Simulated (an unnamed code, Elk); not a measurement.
# Optical response of a layer of CdBrCl (model structure)

Wanted: the polarisability per area and the absorbance of a CdBrCl (model structure) sheet. The structure is a model built here, which may or may not match a known phase. The cell is first relaxed with the unnamed code.

Main program and level: Elk 11.2.3 (patched build); DFT, PBE, all-electron APW+lo, Dirac cores, scalar-relativistic bands, independent-particle optical response without local fields.

## Step 1: The starting structure

The cell holds 3 atoms: 1 Cd, 1 Br and 1 Cl. Cell: a = 4.307 Å, b = 4.304 Å, c = 29.704 Å, α = 90.0°, β = 90.0°, γ = 89.9°. The Cl of the upper face replaced by Br in a single layer of CdCl2. Vacuum lies along c. The height across the vacuum is the one that the program set for its solve, not the one typed.

Structure file:

```cif
data_structure
_symmetry_space_group_name_H-M 'P 1'
_symmetry_Int_Tables_number 1
_cell_length_a 4.3069
_cell_length_b 4.3035
_cell_length_c 29.7041
_cell_angle_alpha 90.000
_cell_angle_beta 90.000
_cell_angle_gamma 89.909
_cell_volume 550.56
loop_
_atom_site_label
_atom_site_type_symbol
_atom_site_fract_x
_atom_site_fract_y
_atom_site_fract_z
_atom_site_occupancy
Cd1 Cd 0.00859 0.49801 0.31688 1
Br2 Br 0.50759 0.51475 0.36649 1
Cl3 Cl 0.00000 0.00000 0.26711 1
```

## Step 2: Relaxation

Spectra hang on bond lengths, so the cell is first brought to its minimum.

This step: DFT, PBE, plane-wave PAW, default files, scalar-relativistic, relaxation (unnamed code).

Input file input.yaml:

```yaml
crystal:
  lattice:
    - [4.30688265, 0.0, 0.0]
    - [0.00685821, 4.30353311, 0.0]
    - [0.0, 0.0, 18.82076046]
  atoms:
    - { symbol: Cd, position: [0.00858746, 0.49800599, 0.5001266] }
    - { symbol: Br, position: [0.50758646, 0.51474692, 0.57842594] }
    - { symbol: Cl, position: [0.0, 0.0, 0.42157406] }
  periodic: [true, true, false]
kpoints:
  mp_grid: { grid: [5, 5, 1] }
scf:
  occupations: { method: fermi_dirac, width: 0.05 }
hamiltonian:
  xc: pbe
output:
  forces: true
  stress: true
relax:
  f_tol: 0.02
  max_steps: 50
  cell: {}
```

On the command line:

```console
dft run input.yaml --threads 4 --pin off --max-ram 8192MiB --backend cpu --events-out ev --progress --plain --runs-dir out
```

Numbers of over 12 decimals in the logs are rounded to 6 here.

The program printed:

```text
Warning: crystal.periodic: the lattice vector that does not repeat stood 0.000° off the slab's normal, 18.821 Å along it as the deck builds it. The run solves the slab on a vector along the normal, 29.704 Å long, with every atom where it was (on the deck's vector they left 15.87 Å outside them, and the widest stretch free of ions among them is 1.48 Å). A fractional position that the run reports is one of the run's ce [...]
crystal.periodic: the lattice vector that does not repeat stood 0.000° off the slab's normal, 18.821 Å along it as the deck builds it. The run solves the slab on a vector along the normal, 29.704 Å long, with every atom where it was (on the deck's vector they left 15.87 Å outside them, and the widest stretch free of ions among them is 1.48 Å). A fractional position that the run reports is one of the run's cell, which [...]
Engine: dft, aarch64-unknown-linux-gnu
Pseudopotentials: kind: paw
Pseudopotential: Cd, paw, valence charge 20, recommended cutoff 420 eV (normal), Cd.paw
Pseudopotential: Br, paw, valence charge 7, recommended cutoff 420 eV (normal), Br.paw
Pseudopotential: Cl, paw, valence charge 7, recommended cutoff 420 eV (normal), Cl.paw
Functional definition: PBE
  parameter kappa = 0.804
  parameter beta = 0.066725
  exchange = pbe_x(kappa = kappa, mu = beta*pi^2/3)
  correlation = pbe_c(beta = beta)
Crystal: 3 atoms, lattice volume = 550.561 Å³
Basis set: ecut = 420 eV, 10691 PW (Γ), exchange–correlation on 60×60×400 points (8 copies of the dense FFT grid, shifted against one another)
Bands: 21, of which v1, the nominal top of the filled ones, is band 17 counted from 1 (16 counted from 0)
Symmetry: 1 space group operations
Space group: P1 (ITA 1), of the structure as read, at distance tolerance 8.2e-5 Å
k-points: 13 of 25 (time reversal used)
Non-local potential: Cd, projectors of the file, l = 0: 3, l = 1: 2, l = 2: 2, l = 3: 1
Non-local potential: Br, projectors of the file, l = 0: 2, l = 1: 2, l = 2: 2
Non-local potential: Cl, projectors of the file, l = 0: 2, l = 1: 2, l = 2: 2
PAW form: soft (Blöchl's): semilocal exchange-correlation on the pseudo side does not see the compensation charge
PAW one-centre angular grid: Cd, 590 points (default); XC on 64 Gauss nodes
PAW one-centre angular grid: Br, 110 points (default); XC on 64 Gauss nodes
PAW one-centre angular grid: Cl, 110 points (default); XC on 64 Gauss nodes
Initial density: superposition of atomic densities (neutral atoms: chi_scale 0, normalization atom), corrected by the library's trained network
Initial wavefunctions: pseudopotential atomic-orbital guess
Functional: x = pbe(κ = 0.804, μ = 0.219515), c = pbe(β = 0.066725)
SCF iter   1: F=—  HF=-12119.936340 eV  |F-HF|=—  |Δ(HF+E_count)|=         —  Δρ=3.88e-4  dr2=3.29e-3  ethr=1.77e-3  ⟨swp⟩=13.8  Hψ=2097  notcnv=0
preconditioner: auto → Resta (q_TF=auto, 1.715 Å⁻¹)  ε∞=1.5  [insulator: Δε(μ)=3.156 eV  Ē_g=11.560 eV  σ=0.050 eV  W_gap=1.00  n_scr=52 (ndim 8)  ℏωp=8.1 eV  f_vac=0.795  D(μ)=0.00/eV (n_scr^D=0)  ε∞_Penn≈1.5  vacuum switching on, ρ_ref=9.7e-3 e/Å³]
SCF iter   2: F=—  HF=-12119.938684 eV  |F-HF|=—  |Δ(HF+E_count)|=   2.34e-3  Δρ=2.65e-4  dr2=1.18e-3  ethr=9.66e-6  ⟨swp⟩=3.9  Hψ=872  notcnv=0
SCF iter   3: F=—  HF=-12119.938616 eV  |F-HF|=—  |Δ(HF+E_count)|=   6.74e-5  Δρ=1.17e-4  dr2=1.08e-4  ethr=3.49e-6  ⟨swp⟩=2.2  Hψ=347  notcnv=0
SCF iter   4: F=—  HF=-12119.939028 eV  |F-HF|=—  |Δ(HF+E_count)|=   4.12e-4  Δρ=9.68e-5  dr2=7.65e-5  ethr=3.18e-7  ⟨swp⟩=3.7  Hψ=711  notcnv=0
SCF iter   5: F=—  HF=-12119.938921 eV  |F-HF|=—  |Δ(HF+E_count)|=   1.07e-4  Δρ=2.30e-5  dr2=3.71e-6  ethr=2.25e-7  ⟨swp⟩=2.5  Hψ=417  notcnv=0
SCF iter   6: F=—  HF=-12119.938932 eV  |F-HF|=—  |Δ(HF+E_count)|=   1.04e-5  Δρ=4.44e-6  dr2=1.72e-7  ethr=1.09e-8  ⟨swp⟩=2.8  Hψ=516  notcnv=0
SCF iter   7: F=-12119.938932 eV  HF=-12119.938932 eV  |F-HF|=5.65e-9  |Δ(HF+E_count)|=   9.52e-8  Δρ=1.94e-6  dr2=2.11e-8  ethr=2.94e-10  ⟨swp⟩=6.5  Hψ=1193  notcnv=0
SCF 1 converged in 7 iterations: F = -12119.938932 eV  dr2 = 2.11e-8
  greatest PAW one-centre occupation: 1.000 electrons in one spin orbital (limit 2), on the Cd atom at site 0 (counted from 0), in its partial waves of l = 0
relax step   1: F+E_penalty+E_count = -12119.93893189 eV  Δ(F+E_penalty+E_count) = +0.000e0 eV  max|allowed force component| = 7.517e-1 eV/Å  Δτ_max = 0.0000 Å  P = -0.680 N/m  Ω = 550.561 Å³  fix = [c, alpha, beta]  reactions: c +0.000 N/m; alpha +0.000, beta +0.000 N/m/rad  (7 SCF iters, dr2 threshold 1.00e-7 eV, accepted)
Crystal: 3 atoms, lattice volume = 542.721 Å³
Basis set: ecut = 420 eV, 10543 PW (Γ), exchange–correlation on 60×60×400 points (8 copies of the dense FFT grid, shifted against one another)
Initial density: handed on by an earlier stage of this run
Initial wavefunctions: those handed on with the density
iter 1 solved again at ethr=2.82e-4 eV; its pass at ethr=3.10e-3 eV (dr2=9.58e-2 eV) is discarded
SCF iter   1: F=—  HF=-12120.010160 eV  |F-HF|=—  |Δ(HF+E_count)|=         —  Δρ=1.62e-3  dr2=9.42e-2  ethr=2.82e-4  ⟨swp⟩=2.1  Hψ=1926  notcnv=0
preconditioner: auto → Resta (q_TF=auto, 1.719 Å⁻¹)  ε∞=1.5  [insulator: Δε(μ)=3.196 eV  Ē_g=11.634 eV  σ=0.050 eV  W_gap=1.00  n_scr=52 (ndim 8)  ℏωp=8.1 eV  f_vac=0.795  D(μ)=0.00/eV (n_scr^D=0)  ε∞_Penn≈1.5  vacuum switching on, ρ_ref=9.8e-3 e/Å³]
SCF iter   2: F=—  HF=-12119.992128 eV  |F-HF|=—  |Δ(HF+E_count)|=   1.80e-2  Δρ=1.52e-3  dr2=2.81e-2  ethr=2.77e-4  ⟨swp⟩=5.4  Hψ=767  notcnv=0
SCF iter   3: F=—  HF=-12119.986157 eV  |F-HF|=—  |Δ(HF+E_count)|=   5.97e-3  Δρ=5.69e-4  dr2=1.57e-3  ethr=8.25e-5  ⟨swp⟩=3.2  Hψ=487  notcnv=0
SCF iter   4: F=—  HF=-12119.985893 eV  |F-HF|=—  |Δ(HF+E_count)|=   2.64e-4  Δρ=1.29e-4  dr2=1.21e-4  ethr=4.61e-6  ⟨swp⟩=2.0  Hψ=461  notcnv=0
SCF iter   5: F=—  HF=-12119.985820 eV  |F-HF|=—  |Δ(HF+E_count)|=   7.30e-5  Δρ=4.96e-5  dr2=1.01e-5  ethr=3.56e-7  ⟨swp⟩=2.7  Hψ=484  notcnv=0
SCF iter   6: F=—  HF=-12119.985823 eV  |F-HF|=—  |Δ(HF+E_count)|=   3.62e-6  Δρ=1.83e-5  dr2=2.41e-6  ethr=2.98e-8  ⟨swp⟩=3.2  Hψ=597  notcnv=0
SCF iter   7: F=-12119.985822 eV  HF=-12119.985823 eV  |F-HF|=9.44e-8  |Δ(HF+E_count)|=   6.28e-7  Δρ=5.28e-6  dr2=1.95e-7  ethr=8.82e-10  ⟨swp⟩=4.8  Hψ=1373  notcnv=0
SCF 2 converged in 7 iterations: F = -12119.985822 eV  dr2 = 1.95e-7
relax step   2: F+E_penalty+E_count = -12119.98582247 eV  Δ(F+E_penalty+E_count) = -4.689e-2 eV  max|allowed force component| = 2.614e-1 eV/Å  Δτ_max = 0.0860 Å  P = -0.338 N/m  Ω = 542.721 Å³  energy of the carried Pulay correction = +1.994e-4 eV  fix = [c, alpha, beta]  reactions: c -0.000 N/m; alpha -0.000, beta +0.000 N/m/rad  (7 SCF iters, dr2 threshold 3.00e-7 eV, accepted)
Crystal: 3 atoms, lattice volume = 537.802 Å³
Basis set: ecut = 420 eV, 10451 PW (Γ), exchange–correlation on 60×60×400 points (8 copies of the dense FFT grid, shifted against one another)
iter 1 solved again at ethr=1.55e-5 eV; its pass at ethr=3.10e-3 eV (dr2=5.27e-3 eV) is discarded
SCF iter   1: F=—  HF=-12119.996920 eV  |F-HF|=—  |Δ(HF+E_count)|=         —  Δρ=4.95e-4  dr2=5.31e-3  ethr=1.55e-5  ⟨swp⟩=2.0  Hψ=1877  notcnv=0
preconditioner: auto → Resta (q_TF=auto, 1.722 Å⁻¹)  ε∞=1.5  [insulator: Δε(μ)=2.950 eV  Ē_g=11.646 eV  σ=0.050 eV  W_gap=1.00  n_scr=52 (ndim 8)  ℏωp=8.2 eV  f_vac=0.794  D(μ)=0.00/eV (n_scr^D=0)  ε∞_Penn≈1.5  vacuum switching on, ρ_ref=9.8e-3 e/Å³]
SCF iter   2: F=—  HF=-12119.995880 eV  |F-HF|=—  |Δ(HF+E_count)|=   1.04e-3  Δρ=3.89e-4  dr2=1.54e-3  ethr=1.55e-5  ⟨swp⟩=3.1  Hψ=516  notcnv=0
SCF iter   3: F=—  HF=-12119.995605 eV  |F-HF|=—  |Δ(HF+E_count)|=   2.75e-4  Δρ=1.63e-4  dr2=1.26e-4  ethr=4.54e-6  ⟨swp⟩=2.6  Hψ=409  notcnv=0
SCF iter   4: F=—  HF=-12119.995469 eV  |F-HF|=—  |Δ(HF+E_count)|=   1.36e-4  Δρ=4.07e-5  dr2=8.90e-6  ethr=3.71e-7  ⟨swp⟩=2.1  Hψ=425  notcnv=0
SCF iter   5: F=—  HF=-12119.995470 eV  |F-HF|=—  |Δ(HF+E_count)|=   4.61e-7  Δρ=1.12e-5  dr2=5.23e-7  ethr=2.62e-8  ⟨swp⟩=2.8  Hψ=489  notcnv=0
SCF iter   6: F=-12119.995470 eV  HF=-12119.995470 eV  |F-HF|=2.38e-8  |Δ(HF+E_count)|=   2.84e-7  Δρ=3.25e-6  dr2=5.31e-8  ethr=8.82e-10  ⟨swp⟩=6.0  Hψ=1142  notcnv=0
SCF 3 converged in 6 iterations: F = -12119.995470 eV  dr2 = 5.31e-8
relax step   3: F+E_penalty+E_count = -12119.99546997 eV  Δ(F+E_penalty+E_count) = -9.648e-3 eV  max|allowed force component| = 4.481e-2 eV/Å  Δτ_max = 0.0274 Å  P = -0.341 N/m  Ω = 537.802 Å³  energy of the carried Pulay correction = +3.265e-4 eV  fix = [c, alpha, beta]  reactions: c -0.000 N/m; alpha +0.000, beta +0.000 N/m/rad  (6 SCF iters, dr2 threshold 3.00e-7 eV, accepted)
[...]
relax step   4: F+E_penalty+E_count = -12120.00515443 eV  Δ(F+E_penalty+E_count) = -9.684e-3 eV  max|allowed force component| = 9.557e-2 eV/Å  Δτ_max = 0.0471 Å  P = -0.213 N/m  Ω = 523.666 Å³  energy of the carried Pulay correction = +7.003e-4 eV  fix = [c, alpha, beta]  reactions: c +0.000 N/m; alpha -0.000, beta -0.000 N/m/rad  (6 SCF iters, dr2 threshold 3.00e-7 eV, accepted)
[...]
relax step   5: F+E_penalty+E_count = -12120.00836556 eV  Δ(F+E_penalty+E_count) = -3.211e-3 eV  max|allowed force component| = 5.318e-2 eV/Å  Δτ_max = 0.0218 Å  P = -0.054 N/m  Ω = 513.347 Å³  energy of the carried Pulay correction = +9.816e-4 eV  fix = [c, alpha, beta]  reactions: c +0.000 N/m; alpha -0.000, beta -0.000 N/m/rad  (6 SCF iters, dr2 threshold 3.00e-7 eV, accepted)
[...]
relax step   6: F+E_penalty+E_count = -12120.00874260 eV  Δ(F+E_penalty+E_count) = -3.770e-4 eV  max|allowed force component| = 3.194e-3 eV/Å  Δτ_max = 0.0062 Å  P = -0.013 N/m  Ω = 511.549 Å³  energy of the carried Pulay correction = +1.031e-3 eV  fix = [c, alpha, beta]  reactions: c +0.000 N/m; alpha +0.000, beta -0.000 N/m/rad  (5 SCF iters, dr2 threshold 1.77e-7 eV, accepted)
Initial wavefunctions: pseudopotential atomic-orbital guess (no wavefunctions were taken with the density)
iter 1 solved again at ethr=9.16e-6 eV; its pass at ethr=3.10e-3 eV (dr2=3.12e-3 eV) is discarded
SCF iter   1: F=—  HF=-12120.007675 eV  |F-HF|=—  |Δ(HF+E_count)|=         —  Δρ=5.48e-5  dr2=2.59e-6  ethr=9.16e-6  ⟨swp⟩=3.5  Hψ=2855  notcnv=0
eigensolver tolerance schedule: the retry pair's looser diagonalisation over-reported the residual by 1203.80 of it (diagonalisation noise at an unbounded share of the residual, at the tolerance the schedule requests for it); recorded, not acted on — ethr = c·dr2/N_el stays at c = 1.0e-1
preconditioner: auto → Resta (q_TF=auto, 1.736 Å⁻¹)  ε∞=1.5  [insulator: Δε(μ)=3.013 eV  Ē_g=11.694 eV  σ=0.050 eV  W_gap=1.00  n_scr=48 (ndim 8)  ℏωp=8.4 eV  f_vac=0.789  D(μ)=0.00/eV (n_scr^D=0)  ε∞_Penn≈1.5  vacuum switching on, ρ_ref=9.9e-3 e/Å³]
SCF iter   2: F=—  HF=-12120.007666 eV  |F-HF|=—  |Δ(HF+E_count)|=   9.30e-6  Δρ=2.48e-5  dr2=7.31e-7  ethr=7.61e-9  ⟨swp⟩=3.8  Hψ=756  notcnv=0
SCF iter   3: F=—  HF=-12120.007666 eV  |F-HF|=—  |Δ(HF+E_count)|=   6.65e-7  Δρ=8.97e-6  dr2=9.01e-8  ethr=2.15e-9  ⟨swp⟩=2.1  Hψ=374  notcnv=0
SCF iter   4: F=—  HF=-12120.007666 eV  |F-HF|=—  |Δ(HF+E_count)|=   8.37e-8  Δρ=1.24e-6  dr2=7.34e-9  ethr=2.65e-10  ⟨swp⟩=3.0  Hψ=575  notcnv=0
SCF iter   5: F=—  HF=-12120.007666 eV  |F-HF|=—  |Δ(HF+E_count)|=  3.29e-10  Δρ=4.96e-7  dr2=7.58e-10  ethr=2.16e-11  ⟨swp⟩=2.6  Hψ=444  notcnv=0
SCF iter   6: F=—  HF=-12120.007666 eV  |F-HF|=—  |Δ(HF+E_count)|=  4.13e-10  Δρ=2.03e-7  dr2=2.05e-10  ethr=2.23e-12  ⟨swp⟩=2.8  Hψ=470  notcnv=0
SCF iter   7: F=-12120.007666 eV  HF=-12120.007666 eV  |F-HF|=0.00e0  |Δ(HF+E_count)|=  4.37e-11  Δρ=5.62e-8  dr2=1.28e-11  ethr=1.00e-12  ⟨swp⟩=7.4  Hψ=1742  notcnv=0
SCF 7 converged in 7 iterations: F = -12120.007666 eV  dr2 = 1.28e-11
relax step   7: F+E_penalty+E_count = -12120.00766633 eV  Δ(F+E_penalty+E_count) = +1.076e-3 eV  max|allowed force component| = 3.186e-3 eV/Å  Δτ_max = 0.0000 Å  P = -0.013 N/m  Ω = 511.549 Å³  fix = [c, alpha, beta]  reactions: c +0.000 N/m; alpha -0.000, beta -0.000 N/m/rad  stress off target by 2.49e-2 N/m on what of the cell is left free  SCF on the basis re-selected at this cell (its energy is not comparable with the rows above)  (7 SCF iters)
basis re-selected at this cell: Δ(F+E_penalty+E_count) = +1.076e-3 eV, ΔP = -0.000 N/m vs the last step (what re-selecting the basis moved, of the pressure what is left beyond the Pulay correction that the steps carried, after the strain that the cell walked since its last selection, with what the two solves' SCF thresholds leave and, on support functions, any second-order correction that the steps lacked; it is no m [...]
SCF converged after 7 iterations
Free energy (F): -12120.007666 eV
Harris-Foulkes:  -12120.007666 eV  (|F-HF|=0.00e0)
Internal energy: -12120.007666 eV  (E = F + TS)
E sigma→0 (E₀):  -12120.007666 eV
Fermi energy:    -5.725579 eV
--- Per-component energies (eV) ---
  E_band       = -957.509004
  E_kinetic    = 797.149983
  E_local      = -42236.059572  (includes V_loc(G=0)·N_el)
  E_nonlocal   = 133.420371
  E_hartree    = 20671.607048
  E_xc         = -546.460111
  E_vxc        = -444.608314  (∫ρ·V_xc dr)
  E_paw        = -6990.506796  (= ΣΔE_a)
  E_vpaw       = -550.625782  (= ΣTr[D̂ρ^β])
  E_aug_tail   = 0.000104  (compensation charges beyond the density's cutoff)
  E_ewald      = 16050.841306
  E_smearing   = -0.000000  (= −TS)
  E_closure    = 0.000000  (closes the sum)
  Σ components = -12120.007666   (vs F -12120.007666, Δ=0.00e0)
--- Forces (eV/Å), atoms counted from 1 ---
  atom   1  Cd    -0.00039451    -0.00057326    -0.00318624
  atom   2  Br     0.00020267     0.00066334     0.00194937
  atom   3  Cl     0.00019753    -0.00008949     0.00123712
  max |Σ_I F_I| component: 5.69e-6 eV/Å
--- 2D stress c σ (N/m, compression-positive) ---
       -0.024937      -0.000555       0.000000
       -0.000555      -0.000315       0.000000
        0.000000       0.000000      -0.000000
  P = ½ c Tr σ = -0.0126 N/m
--- Relaxed structure (6 steps of the walk, 6 accepted, 1 SCFs on fresh bases) ---
  F+E_penalty+E_count = -12120.00766633 eV   max|allowed force component| = 3.186e-3 eV/Å   (the final SCF, on the basis selected at the relaxed cell)
  cell:  # Å, volume = 511.5493 Å³
    - [4.209143, -0.000595429, 0]
    - [0.0061076, 4.091445, 0]
    - [0, 0, 29.704143]
  atoms:
    - { symbol: Cd, position: [0.00546726, 0.504506, 0.315312] }
    - { symbol: Br, position: [0.505430, 0.503823, 0.369125] }
    - { symbol: Cl, position: [0.00527701, 0.00442374, 0.266054] }
```

Elapsed: 19 s, on 4 threads of Arm Neoverse V2, shared host; peak memory 0.75 GiB.

With the open boundary the program solves in a cell lengthened to 29.7 Å along the normal; volumes below are of that cell.

Relaxation path:

```csv
step,energy less that of the first step (eV),largest force component (eV/Å),volume (Å³)
1,0.0000,0.7517,550.56
2,-0.0469,0.2614,542.72
3,-0.0565,0.0448,537.80
4,-0.0662,0.0956,523.67
5,-0.0694,0.0532,513.35
6,-0.0698,0.0032,511.55
7*,-0.0687,0.0032,511.55
```

Relaxation steps marked * repeat the geometry before them on a plane-wave basis chosen anew for their cell, so energy and pressure can jump there.

```csv
cell as run,before,after,change
a (Å),4.307,4.209,-2.3 %
b (Å),4.304,4.091,-4.9 %
γ (°),89.91,89.92,+0.0 %
```

The atoms that moved most (Å, along periodic axes as changes of fractional coordinates times the final cell, across vacuum about the mean position):

```csv
atom,dx,dy,dz,length
Br2,-0.009,-0.045,0.078,0.090
Cd1,-0.013,0.027,-0.047,0.055
Cl3,0.022,0.018,-0.031,0.043
```

The relaxed structure:

```
Cd Br Cl
1.0
     4.20914   -0.00060    0.00000
     0.00611    4.09145    0.00000
     0.00000    0.00000   29.70414
Cd Br Cl
1 1 1
Direct
  0.00547 0.50451 0.31531
  0.50543 0.50382 0.36913
  0.00528 0.00442 0.26605
```

The relaxation ends with a largest force component of 0.0032 eV/Å.

[end of part 1 of 2]

[Machine, clock and banner lines and Python warnings are left out of the logs.]

[Logs are printed without paths, hosts, clocks, repeated set-up lines and the standing remarks that a program may print on its own settings, such as how far it seeks lower states.]

[Hosts, paths, dates, database ids (printed as entryN), source tags and the programs' standing remarks are cut or masked in the printed files.]
